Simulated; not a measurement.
# CoSi (P2_13): energy less the reference against volume, fitted and tested on a withheld row

The database entry behind the starting cell differs from later determinations by our own check (0.1 to 0.3 % short, probably kX units), so it need not match the best structure at ambient conditions.

System: CoSi (P2_13), 4 Si and 4 Co in the cell. From the study “CoSi (P2_13): zone-centre modes under pressure”.

Method: DFT PBEsol, scalar-relativistic, plane waves, PAW; PAW set soft_1. Settings shared by all rows: cutoff 420 eV, 8×8×8 k-mesh. The runs are without spin polarisation, although Co often carries a moment. The PAW files were made for PBE; the program adapts parts of them to the functional of the run, but their partial waves stay those of PBE, an approximation that was not tested in this session. Only the zone centre was solved, so an instability at another wavevector cannot show here.

Each row is one cell with its response, relaxed at fixed volume as far as symmetry leaves anything free; energies are extrapolated to zero smearing, and E0 is that at rest; shape and atoms are relaxed in each cell where symmetry leaves them free; all runs use 8×8×8 k points and Methfessel-Paxton smearing of 0.2 eV.

The table, with one value held back:

```
volume (Å³/atom)  energy less the reference (meV/atom)
          9.4904                                 96.92
          9.7013                                 59.57
          9.9122                                 32.21
          10.123                                 13.77
          10.334                                     ?
          10.439                                  0.82
          10.545                                  0.00
          10.756                                  3.05
          10.967                                 11.76
          11.178                                 25.49
```

Choose a law, fit it, and give the withheld energy less the reference (volume = 10.334 Å³/atom).

**Law.** Energy against volume follows the Birch–Murnaghan form, which is a polynomial in the Eulerian strain: third order, a cubic in t = (V/10.439)^(−2/3) − 1. In symbols, E = c0 + c1 t + c2 t² + c3 t³, with energy less the reference in meV/atom.

**Fit.** Least squares on 9 rows gives c0 = 0.83931, c1 = 245.966, c2 = 18202.2 and c3 = 6030.41.

```csv
volume (Å³/atom),t,computed,fit,computed − fit
9.4904,0.065572,96.92,96.933,-0.013
9.7013,0.050073,59.57,59.550,0.020
9.9122,0.035124,32.21,32.197,0.013
10.123,0.020704,13.77,13.788,-0.018
10.439,0,0.82,0.839,-0.019
10.545,-0.0067127,0.00,0.007,-0.007
10.756,-0.019746,3.05,3.033,0.017
10.967,-0.03236,11.76,11.736,0.024
11.178,-0.044575,25.49,25.508,-0.018
```

The slope vanishes at t = -0.006779, so the minimum lies at V = 10.439 × (1 + t)^(−3/2) = 10.55 Å³/atom. There B = V d²E/dV² = (4/9)(1 + t)² (d²E/dt²) / V = 241 GPa.

**Prediction.** At volume = 10.334 Å³/atom, t = 0.0067623, so the law predicts 3.337 meV/atom. The computed value is 3.32 meV/atom, 0.017 below the prediction. The row lies between fitted rows, so this is an interpolation. The miss is about equal to the rms residual of the fit, 0.017.

Wall times in the study that this comes from, which may hold more runs than are used here (PBEsol, CoSi, 8 atoms, k-mesh 8×8×8, cutoff 420 eV), all on 4 threads of Intel Xeon Platinum 8259CL at 2.50GHz (Skylake/Cascade Lake), shared host:

| run | runs | wall time |
| --- | --- | --- |
| cell relaxation | 2 | 27 to 47 s each |
| DFPT phonons | 10 | 2.6 to 3.1 min each |
| relaxation of atoms | 9 | 21 to 40 s each |

[Logs are printed without paths, hosts, clocks, repeated set-up lines and the standing remarks that a program may print on its own settings, such as how far it seeks lower states.]

[Hosts, paths, dates, database ids (printed as entryN), source tags and the programs' standing remarks are cut or masked in the printed files.]
